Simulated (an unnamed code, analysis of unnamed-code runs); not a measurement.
## SiO2 (P3_221): V_O, q = +1

One charge state (+1) of a vacancy in SiO2 (P3_221), run in a cell of 72 host atoms with 1 O taken out.

Program: the unnamed code. Level of theory: plane-wave PAW DFT, PBE; relaxation and single points of a defect supercell at fixed charge in a uniform background. Results are calculated unless marked as measured.

### 1. Starting point

The cell holds 71 atoms: 24 Si and 47 O. Its edges and angles: a = 10.042 Å, b = 10.042 Å, c = 11.019 Å, α = 90.0°, β = 90.0°, γ = 120.0°. It derives from SiO2 (space group P3_221). Nearest the centre at fractional (0.293, 0.421, 0.436): Si10 at 1.63 Å, Si20 at 1.63 Å, O16 at 2.63 Å, O26 at 2.65 Å, O6 at 2.65 Å, O24 at 2.65 Å, O4 at 2.68 Å, O14 at 2.68 Å. The cell carries charge +1.

Structure file:

```xyz
71
Lattice="10.0416 0.0000 0.0000 -5.0208 8.6963 0.0000 0.0000 0.0000 11.0185" Properties=species:S:1:pos:R:3 pbc="T T T"
Si   -1.1961    2.0718    1.8364
Si    1.3143    2.2764    0.0000
Si    2.3923    0.0000    3.6728
O    -1.0719    3.2356    2.9687
O     0.2442    1.8021    1.1323
O     1.4385    1.1125    4.3770
O     2.7546    2.5461    0.7042
O     3.3381    0.6895    2.5406
Si   -1.1961    2.0718    7.3457
Si    1.3143    2.2764    5.5093
Si    2.3923    0.0000    9.1821
O    -1.0719    3.2356    8.4779
O     0.8277    3.6586   10.3144
O     0.2442    1.8021    6.6415
O     1.4385    1.1125    9.8863
O     2.7546    2.5461    6.2134
O     3.3381    0.6895    8.0499
Si   -3.7066    6.4199    1.8364
Si   -1.1961    6.6245    0.0000
Si   -0.1181    4.3482    3.6728
O    -3.5823    7.5838    2.9687
O    -1.6827    8.0068    4.8051
O    -2.2662    6.1502    1.1323
O    -1.0719    5.4607    4.3770
O     0.2442    6.8943    0.7042
O     0.8277    5.0377    2.5406
Si   -3.7066    6.4199    7.3457
Si   -1.1961    6.6245    5.5093
Si   -0.1181    4.3482    9.1821
O    -3.5823    7.5838    8.4779
O    -1.6827    8.0068   10.3144
O    -2.2662    6.1502    6.6415
O    -1.0719    5.4607    9.8863
O     0.2442    6.8943    6.2134
O     0.8277    5.0377    8.0499
Si    3.8247    2.0718    1.8364
Si    6.3351    2.2764    0.0000
Si    7.4131    0.0000    3.6728
O     3.9489    3.2356    2.9687
O     5.8485    3.6586    4.8051
O     5.2650    1.8021    1.1323
O     6.4593    1.1125    4.3770
O     7.7754    2.5461    0.7042
O     8.3589    0.6895    2.5406
Si    3.8247    2.0718    7.3457
Si    6.3351    2.2764    5.5093
Si    7.4131    0.0000    9.1821
O     3.9489    3.2356    8.4779
O     5.8485    3.6586   10.3144
O     5.2650    1.8021    6.6415
O     6.4593    1.1125    9.8863
O     7.7754    2.5461    6.2134
O     8.3589    0.6895    8.0499
Si    1.3143    6.4199    1.8364
Si    3.8247    6.6245    0.0000
Si    4.9027    4.3482    3.6728
O     1.4385    7.5838    2.9687
O     3.3381    8.0068    4.8051
O     2.7546    6.1502    1.1323
O     3.9489    5.4607    4.3770
O     5.2650    6.8943    0.7042
O     5.8485    5.0377    2.5406
Si    1.3143    6.4199    7.3457
Si    3.8247    6.6245    5.5093
Si    4.9027    4.3482    9.1821
O     1.4385    7.5838    8.4779
O     3.3381    8.0068   10.3144
O     2.7546    6.1502    6.6415
O     3.9489    5.4607    9.8863
O     5.2650    6.8943    6.2134
O     5.8485    5.0377    8.0499
```

Known beforehand: the electronic dielectric constant, (2.49, 2.49, 2.52), and the static one, (4.63, 4.63, 4.85), from a response run on this crystal (DFPT, PBEsol) at that run's own cell.

The cell's shortest repeat is 10.0 Å.

The total moment is held at 1 μB.

### 2. Relaxing the atoms, PBE

Each atom starts 0.05 Å or so off its site in a random direction. Forces are taken at the zone centre alone. The cell holds 1 electron fewer than the neutral one, with a uniform background that keeps it neutral on the whole. The electron count is odd, so at least one spin is unpaired; this run locks the moment at 1 μB.

Contents of qp1_M1.relax_smeared/input.yaml:

```yaml
crystal:
  lattice:
    - [5.02081909, 0.0, 0.0]
    - [-2.51040954, 4.34815688, 0.0]
    - [0.0, 0.0, 5.50927426]
  atoms:
    - { symbol: Si, position: [0.0, 0.47647467, 0.33333333] }
    - { symbol: Si, position: [0.52352533, 0.52352533, 0.0] }
    - { symbol: Si, position: [0.47647467, 0.0, 0.66666667] }
    - { symbol: O, position: [0.15858011, 0.74413721, 0.53885049] }
    - { symbol: O, position: [0.5855571, 0.84141989, 0.87218382] }
    - { symbol: O, position: [0.25586279, 0.4144429, 0.20551716] }
    - { symbol: O, position: [0.4144429, 0.25586279, 0.79448284] }
    - { symbol: O, position: [0.84141989, 0.5855571, 0.12781618] }
    - { symbol: O, position: [0.74413721, 0.15858011, 0.46114951] }
  supercell: [2, 2, 2]
  defects: [{ vacancy: 4 }]
total_charge: 1
basis:
  ecutwfc: 420
  xc_grid: 2
hamiltonian:
  xc: pbe
  pseudopotentials: { kind: paw, paw: { folder: soft_1 } }
kpoints:
  mp_grid: { grid: [1, 1, 1] }
magnetization:
  spin_polarized: true
  initial_magnetization: 1
  spin_locking: { lock_magnetization: hard }
scf:
  occupations: { method: fermi_dirac, width: 0.01 }
  max_iter: 60
output:
  forces: true
  charged_corrections: { epsilon: [2.49, 2.49, 2.52], static_epsilon: [4.63, 4.63, 4.85] }
relax:
  f_tol: 0.01
  max_steps: 80
  random_displacement: { amplitude: 0.05, seed: 6569 }
checkpoint:
  write: "../qp1_M1.relax_smeared.run"
  compress: false
  write_wavefunctions: true
  write_every: 100000
```

Launch:

```sh
dft run input.yaml --threads 4 --pin off --max-ram 11304MiB --backend cpu --events-out ev --progress --plain --runs-dir out
```

Numbers of over 12 decimals in the logs are rounded to 6 here.

Output:

```text
[... repeated set-up lines and file paths are left out, and long positions are rounded to six places ...]
Engine: dft, aarch64-unknown-linux-gnu
Pseudopotentials: kind: paw
Pseudopotential: Si, paw, valence charge 4, recommended cutoff 420 eV (normal), soft_1/Si.paw
Pseudopotential: O, paw, valence charge 6, recommended cutoff 420 eV (normal), soft_1/O.paw
Functional definition: PBE
  parameter kappa = 0.804
  parameter beta = 0.066725
  exchange = pbe_x(kappa = kappa, mu = beta*pi^2/3)
  correlation = pbe_c(beta = beta)
Crystal: 71 atoms, lattice volume = 962.197 Å³
Basis set: ecut = 420 eV, 18793 PW (Γ), exchange–correlation on 144×144×150 points (8 copies of the dense FFT grid, shifted against one another)
Bands: 260, of which v1, the nominal top of the filled ones, is band 189 counted from 1 (188 counted from 0)
Symmetry: 1 space group operations
k-points: 1
Non-local potential: Si, projectors of the file, l = 0: 2, l = 1: 2, l = 2: 1
Non-local potential: O, projectors of the file, l = 0: 2, l = 1: 2, l = 2: 1
PAW form: soft (Blöchl's): semilocal exchange-correlation on the pseudo side does not see the compensation charge
PAW one-centre angular grid: Si, 110 points (default); XC on 64 Gauss nodes
PAW one-centre angular grid: O, 110 points (default); XC on 64 Gauss nodes
Initial density: superposition of atomic densities (chi_scale 0.1, normalization cell, long waves kept (reshape's long-wave potential 0.19 eV rms))
Starting moments: Σ|m| = 1 μB on 71 of 71 sites
Initial wavefunctions: pseudopotential atomic-orbital guess
Functional: x = pbe(κ = 0.804, μ = 0.219515), c = pbe(β = 0.066725)
SCF iter   1: F=—  HF=-42050.112052 eV  |F-HF|=—  |Δ(HF+E_count)|=         —  Δρ=6.68e-2 (↑6.55e-2 ↓6.68e-2)  dr2=1.54e2  dr2_m=1.27e-1  M=1.000 μB ∫|m|=1.039 μB  β_m=0.30  ethr=3.10e-3  ⟨swp⟩=6.0  Hψ=2312  notcnv=0  defer=83
preconditioner: auto → Resta (q_TF=auto, 2.334 Å⁻¹)  ε∞=2.7  [insulator: Δε(μ)=2.760 eV  Ē_g=17.638 eV  σ=0.010 eV  W_gap=1.00  n_scr=212 (ndim 8)  ℏωp=23.2 eV  f_vac=0.012  D(μ)=0.00/eV (n_scr^D=0)  ε∞_Penn≈2.7]
spin=Collinear: Resta preconditioning applied to the charge; magnetization (m = ρ↑ − ρ↓) channel mixes plain (no charge-response kernel on spin).
SCF iter   2: F=—  HF=-42014.014171 eV  |F-HF|=—  |Δ(HF+E_count)|=    3.61e1  Δρ=2.93e-2 (↑2.86e-2 ↓2.93e-2)  dr2=3.17e1  dr2_m=6.25e-2  M=1.000 μB ∫|m|=1.032 μB  β_m=0.41  ethr=3.10e-3  ⟨swp⟩=3.5  Hψ=994  notcnv=0  defer=134
SCF iter   3: F=—  HF=-42007.307508 eV  |F-HF|=—  |Δ(HF+E_count)|=    6.71e0  Δρ=1.28e-2 (↑1.28e-2 ↓1.28e-2)  dr2=3.09e0  dr2_m=1.21e-2  M=1.000 μB ∫|m|=1.134 μB  β_m=0.68  ethr=3.10e-3  ⟨swp⟩=3.5  Hψ=866  notcnv=0  defer=134
SCF iter   4: F=—  HF=-42007.424251 eV  |F-HF|=—  |Δ(HF+E_count)|=   1.17e-1  Δρ=2.37e-3 (↑1.78e-3 ↓2.37e-3)  dr2=1.75e-1  dr2_m=3.35e-3  M=1.000 μB ∫|m|=1.085 μB  β_m=0.62  ethr=8.18e-4  ⟨swp⟩=3.0  Hψ=983  notcnv=0  defer=134
SCF iter   5: F=—  HF=-42007.433621 eV  |F-HF|=—  |Δ(HF+E_count)|=   9.37e-3  Δρ=8.30e-4 (↑7.39e-4 ↓8.30e-4)  dr2=2.02e-2  dr2_m=5.28e-4  M=1.000 μB ∫|m|=1.068 μB  β_m=0.70  ethr=4.63e-5  ⟨swp⟩=3.5  Hψ=731  notcnv=0  defer=134
SCF iter   6: F=—  HF=-42007.452812 eV  |F-HF|=—  |Δ(HF+E_count)|=   1.92e-2  Δρ=4.38e-4 (↑3.81e-4 ↓4.38e-4)  dr2=4.81e-3  dr2_m=1.17e-4  M=1.000 μB ∫|m|=1.057 μB  β_m=0.73  ethr=5.37e-6  ⟨swp⟩=3.5  Hψ=769  notcnv=0  defer=134
SCF iter   7: F=—  HF=-42007.457268 eV  |F-HF|=—  |Δ(HF+E_count)|=   4.46e-3  Δρ=1.72e-4 (↑1.14e-4 ↓1.72e-4)  dr2=7.41e-4  dr2_m=2.52e-5  M=1.000 μB ∫|m|=1.057 μB  β_m=0.76  ethr=1.28e-6  ⟨swp⟩=3.0  Hψ=767  notcnv=0  defer=134
SCF iter   8: F=—  HF=-42007.456857 eV  |F-HF|=—  |Δ(HF+E_count)|=   4.12e-4  Δρ=8.77e-5 (↑7.95e-5 ↓8.77e-5)  dr2=2.04e-4  dr2_m=6.70e-7  M=1.000 μB ∫|m|=1.058 μB  β_m=0.64  ethr=1.96e-7  ⟨swp⟩=2.0  Hψ=896  notcnv=0  defer=134
SCF iter   9: F=—  HF=-42007.456868 eV  |F-HF|=—  |Δ(HF+E_count)|=   1.14e-5  Δρ=1.53e-5 (↑1.31e-5 ↓1.53e-5)  dr2=6.56e-6  dr2_m=2.00e-7  M=1.000 μB ∫|m|=1.058 μB  β_m=0.78  ethr=5.41e-8  ⟨swp⟩=2.0  Hψ=753  notcnv=0  defer=134
SCF iter  10: F=—  HF=-42007.456883 eV  |F-HF|=—  |Δ(HF+E_count)|=   1.51e-5  Δρ=1.06e-5 (↑9.29e-6 ↓1.06e-5)  dr2=3.02e-6  dr2_m=3.12e-8  M=1.000 μB ∫|m|=1.058 μB  β_m=0.68  ethr=6.63e-10  ⟨swp⟩=4.5  Hψ=1611  notcnv=0
SCF iter  11: F=-42007.456884 eV  HF=-42007.456884 eV  |F-HF|=1.25e-7  |Δ(HF+E_count)|=   8.56e-7  Δρ=2.90e-6 (↑2.17e-6 ↓2.90e-6)  dr2=2.16e-7  dr2_m=6.85e-9  M=1.000 μB ∫|m|=1.058 μB  ethr=6.63e-10  ⟨swp⟩=4.0  Hψ=1503  notcnv=0
SCF 1 converged in 11 iterations: F = -42007.456884 eV  dr2 = 2.16e-7
  greatest PAW one-centre occupation: 0.866 electrons in one spin orbital (limit 2), on the O atom at site 23 (counted from 0), in its partial waves of l = 0
relax step   1: F+E_penalty+E_count = -42007.45688404 eV  Δ(F+E_penalty+E_count) = +0.000e0 eV  max|allowed force component| = 4.718e0 eV/Å  Δτ_max = 0.0000 Å  (11 SCF iters, dr2 threshold 2.50e-6 eV, accepted)
[... the SCF cycles and remarks between the steps are left out from here to the last step ...]
relax step   2: F+E_penalty+E_count = -42009.06839568 eV  Δ(F+E_penalty+E_count) = -1.612e0 eV  max|allowed force component| = 2.831e0 eV/Å  Δτ_max = 0.0448 Å  (7 SCF iters, dr2 threshold 1.00e-4 eV, accepted)
relax step   3: F+E_penalty+E_count = -42010.25664309 eV  Δ(F+E_penalty+E_count) = -1.188e0 eV  max|allowed force component| = 9.068e-1 eV/Å  Δτ_max = 0.2000 Å  (7 SCF iters, dr2 threshold 1.00e-4 eV, accepted)
relax step   4: F+E_penalty+E_count = -42010.54480919 eV  Δ(F+E_penalty+E_count) = -2.882e-1 eV  max|allowed force component| = 3.613e-1 eV/Å  Δτ_max = 0.2000 Å  (6 SCF iters, dr2 threshold 8.43e-5 eV, accepted)
relax step   5: F+E_penalty+E_count = -42010.58625315 eV  Δ(F+E_penalty+E_count) = -4.144e-2 eV  max|allowed force component| = 2.414e-1 eV/Å  Δτ_max = 0.1038 Å  (8 SCF iters, dr2 threshold 1.34e-5 eV, accepted)
relax step   6: F+E_penalty+E_count = -42010.59635085 eV  Δ(F+E_penalty+E_count) = -1.010e-2 eV  max|allowed force component| = 1.251e-1 eV/Å  Δτ_max = 0.0492 Å  (7 SCF iters, dr2 threshold 9.25e-6 eV, accepted)
relax step   7: F+E_penalty+E_count = -42010.59902712 eV  Δ(F+E_penalty+E_count) = -2.676e-3 eV  max|allowed force component| = 1.292e-1 eV/Å  Δτ_max = 0.0837 Å  (8 SCF iters, dr2 threshold 4.20e-6 eV, accepted)
relax step   8: F+E_penalty+E_count = -42010.60355051 eV  Δ(F+E_penalty+E_count) = -4.523e-3 eV  max|allowed force component| = 5.252e-2 eV/Å  Δτ_max = 0.0346 Å  (6 SCF iters, dr2 threshold 4.48e-6 eV, accepted)
relax step   9: F+E_penalty+E_count = -42010.60429929 eV  Δ(F+E_penalty+E_count) = -7.488e-4 eV  max|allowed force component| = 5.558e-3 eV/Å  Δτ_max = 0.0083 Å  (6 SCF iters, dr2 threshold 4.56e-7 eV, accepted)
iter 1 solved again at ethr=5.21e-11 eV; its pass at ethr=3.10e-3 eV (dr2=1.96e-7 eV) is discarded
SCF iter   1: F=—  HF=-42010.604299 eV  |F-HF|=—  |Δ(HF+E_count)|=         —  Δρ=2.70e-6 (↑2.70e-6 ↓2.70e-6)  dr2=1.96e-7  dr2_m=6.33e-10  M=1.000 μB ∫|m|=1.040 μB  β_m=0.30  ethr=5.21e-11  ⟨swp⟩=1.0  Hψ=1442  notcnv=0  defer=131
SCF iter   2: F=-42010.604299 eV  HF=-42010.604299 eV  |F-HF|=1.13e-8  |Δ(HF+E_count)|=   1.96e-8  Δρ=1.37e-6 (↑1.37e-6 ↓1.32e-6)  dr2=4.91e-8  dr2_m=3.52e-10  M=1.000 μB ∫|m|=1.040 μB  ethr=2.65e-11  ⟨swp⟩=2.0  Hψ=1562  notcnv=0
SCF 10 converged in 2 iterations: F = -42010.604299 eV  dr2 = 4.91e-8
relax step  10: F+E_penalty+E_count = -42010.60429937 eV  Δ(F+E_penalty+E_count) = -7.993e-8 eV  max|allowed force component| = 5.579e-3 eV/Å  Δτ_max = 0.0000 Å  (2 SCF iters, accepted)
NSCF: frozen V_eff on 1 k-points
the band table was solved once a step of the walk had ended and its energy, with any forces and stress, was formed, with the checks that follow a solve (2457 applications of the Hamiltonian). They found nothing against the state; [...]
SCF converged after 2 iterations
Magnetization: 1.0000 μB (189.0000 up, 188.0000 down)
Absolute magnetization: 1.0435 μB (∫|ρ↑−ρ↓|, with the PAW one-centre terms)
Spin contamination: 0.0021 ħ² per cell (⟨S²⟩ above its minimum at these occupations)
Per-site moments (μB) at R_I (Å): [(0.000666069, 0.666371), (-4.667050240306441e-6, 0.669626), (0.00154027, 0.666600), [... 68 left out ...]
Free energy (F): -42010.604299 eV
Harris-Foulkes:  -42010.604299 eV  (|F-HF|=1.13e-8)
Internal energy: -42010.604299 eV  (E = F + TS)
E sigma→0 (E₀):  -42010.604299 eV
Fermi energy:    3.200372 (↑ 4.700414, ↓ 2.918611) eV
--- Per-component energies (eV) ---
  E_band       = -1837.143450
  E_kinetic    = 9115.670917
  E_local      = -24098.973994  (includes V_loc(G=0)·N_el)
  E_nonlocal   = 2977.629470
  E_hartree    = 8883.297882
  E_xc         = -4731.882980
  E_vxc        = -5456.926888  (∫ρ·V_xc dr)
  E_paw        = -19977.505566  (= ΣΔE_a)
  E_vpaw       = -2141.174840  (= ΣTr[D̂ρ^β])
  E_aug_tail   = 0.039188  (compensation charges beyond the density's cutoff)
  E_ewald      = -14178.879217
  E_smearing   = -0.000000  (= −TS)
  E_closure    = -0.000000  (closes the sum)
  E_deformation_potential = 11.090160  (in the stress; not in F)
  Σ components = -42010.604299   (vs F -42010.604299, Δ=0.00e0)
--- Forces (eV/Å), atoms counted from 1 ---
  atom   1  Si     0.00124252    -0.00250958    -0.00169177
  atom   2  Si     0.00129517     0.00141202     0.00234460
  [... 1 atom left out ...]
  atom   4  O      0.00048157    -0.00197562     0.00475259
  [... 1 atom left out ...]
  atom   6  O     -0.00145414     0.00512466     0.00320138
  [... 3 atoms left out ...]
  atom  10  Si     0.00181592    -0.00290422    -0.00266450
  [... 3 atoms left out ...]
  atom  14  O     -0.00415437    -0.00027767    -0.00087351
  [... 1 atom left out ...]
  atom  16  O      0.00109442     0.00231276    -0.00086273
  [... 3 atoms left out ...]
  atom  20  Si    -0.00398548     0.00535884    -0.00315001
  [... 3 atoms left out ...]
  atom  24  O     -0.00172187     0.00458866     0.00557774
  [... 1 atom left out ...]
  atom  26  O      0.00227971     0.00109040     0.00090076
  [... 7 atoms left out ...]
  atom  34  O      0.00303668    -0.00100529     0.00161679
  atom  35  O      0.00061428     0.00305717    -0.00016395
  [... 36 atoms left out ...]
  max |Σ_I F_I| component: 7.39e-5 eV/Å
--- Charged-cell corrections in eV (Makov–Payne, q = +1.000 e, ε = [4.630, 4.630, 4.850]) ---
  F (periodic)     = -42010.604299  (uncorrected; the corrections below are reported, never added to it)
  E_corr1          = +0.440601  (monopole, q²α_M/2ε̄L, of the cell on which ε is isotropic)
  F Makov-Payne    = -42010.163698  (F + E_corr1; no measured alignment; for a localised charge, not one spread in a band: unchecked)
  no potential alignment in this run, which stands beside a crystal: run the host's input off dft write-host-input, and read the two finished runs by dft place-levels (neither reads a slab, a wire or a sheet, whose cell leaves a vacuum)
--- Band table (eV) ---
  k-point 0 ↑: bands = ["-17.3970", "-17.2003", "-16.9798", "-16.9376", [... 252 left out ...] "13.3693", "13.4092", "13.4552", "13.4992"]
  k-point 0 ↓: bands = ["-17.3640", "-17.1480", "-16.9599", "-16.9077", [... 252 left out ...] "13.3817", "13.4204", "13.4629", "13.5121"]
--- Relaxed structure (10 steps of the walk, 10 accepted, 0 SCFs on fresh bases) ---
  F+E_penalty+E_count = -42010.60429937 eV   max|allowed force component| = 5.579e-3 eV/Å
  atoms:
    - { symbol: Si, position: [-0.002291, 0.231044, 0.165783] }
    - { symbol: Si, position: [0.260936, 0.258485, -0.001276] }
    [... 1 atom left out ...]
    - { symbol: O, position: [0.079178, 0.357190, 0.278286] }
    [... 1 atom left out ...]
    - { symbol: O, position: [0.215195, 0.123341, 0.396908] }
    [... 3 atoms left out ...]
    - { symbol: Si, position: [0.256288, 0.253350, 0.497049] }
    [... 3 atoms left out ...]
    - { symbol: O, position: [0.114827, 0.220360, 0.582029] }
    [... 1 atom left out ...]
    - { symbol: O, position: [0.414102, 0.308704, 0.569246] }
    [... 3 atoms left out ...]
    - { symbol: Si, position: [0.238455, 0.491512, 0.331243] }
    [... 3 atoms left out ...]
    - { symbol: O, position: [0.215626, 0.602758, 0.421190] }
    [... 1 atom left out ...]
    - { symbol: O, position: [0.375945, 0.571682, 0.234952] }
    [... 7 atoms left out ...]
    - { symbol: O, position: [0.426666, 0.802054, 0.570292] }
    - { symbol: O, position: [0.376767, 0.582349, 0.731390] }
    [... 36 atoms left out ...]
```

The job ended after 1.8 min (4 threads of Arm Neoverse V1, shared host; peak memory 1.7 GiB).

The steps of the relaxation:

```csv
step,energy less that of the first step (eV),largest force component (eV/Å)
1,0.0000,4.7185
2,-1.6115,2.8313
3,-2.7998,0.9068
4,-3.0879,0.3613
5,-3.1294,0.2414
6,-3.1395,0.1251
7,-3.1421,0.1292
8,-3.1467,0.0525
9,-3.1474,0.0056
10,-3.1474,0.0056
```

The atoms that moved most (Å, from the sites as typed, ahead of the random displacement, the mean shift of all atoms taken out):

```csv
atom,dx,dy,dz,length
O24,0.210,-0.210,0.266,0.399
O14,-0.198,0.123,-0.226,0.325
O50,-0.189,-0.038,-0.140,0.238
O52,-0.198,0.047,0.110,0.231
O22,0.036,-0.175,-0.128,0.219
O16,-0.147,0.147,0.061,0.217
O4,0.073,-0.121,0.100,0.173
O17,-0.129,0.014,-0.064,0.145
```

The largest force component ends at 0.0056 eV/Å, within the tolerance of 0.01 eV/Å. The energy fell by 3.15 eV, counted from the randomly displaced start.

Neighbours of the ideal centre at the end:

| atom | distance (Å) |
| --- | --- |
| Si20 | 1.589 |
| Si10 | 1.671 |
| O24 | 2.321 |
| O14 | 2.496 |
| O16 | 2.504 |
| O26 | 2.577 |
| O4 | 2.581 |
| O6 | 2.717 |

(Part 1 of 2 ends here.)

[Logs are printed without paths, hosts, clocks, repeated set-up lines and the standing remarks that a program may print on its own settings, such as how far it seeks lower states.]

[Hosts, paths, dates, database ids (printed as entryN), source tags and the programs' standing remarks are cut or masked in the printed files.]

[A defect's name tells the site on which it was built; relaxed atoms can leave that site.]

[For some hosts the program warned that the k-mesh of the response run may be too coarse for force constants and the static dielectric constant; such warnings are not shown here.]
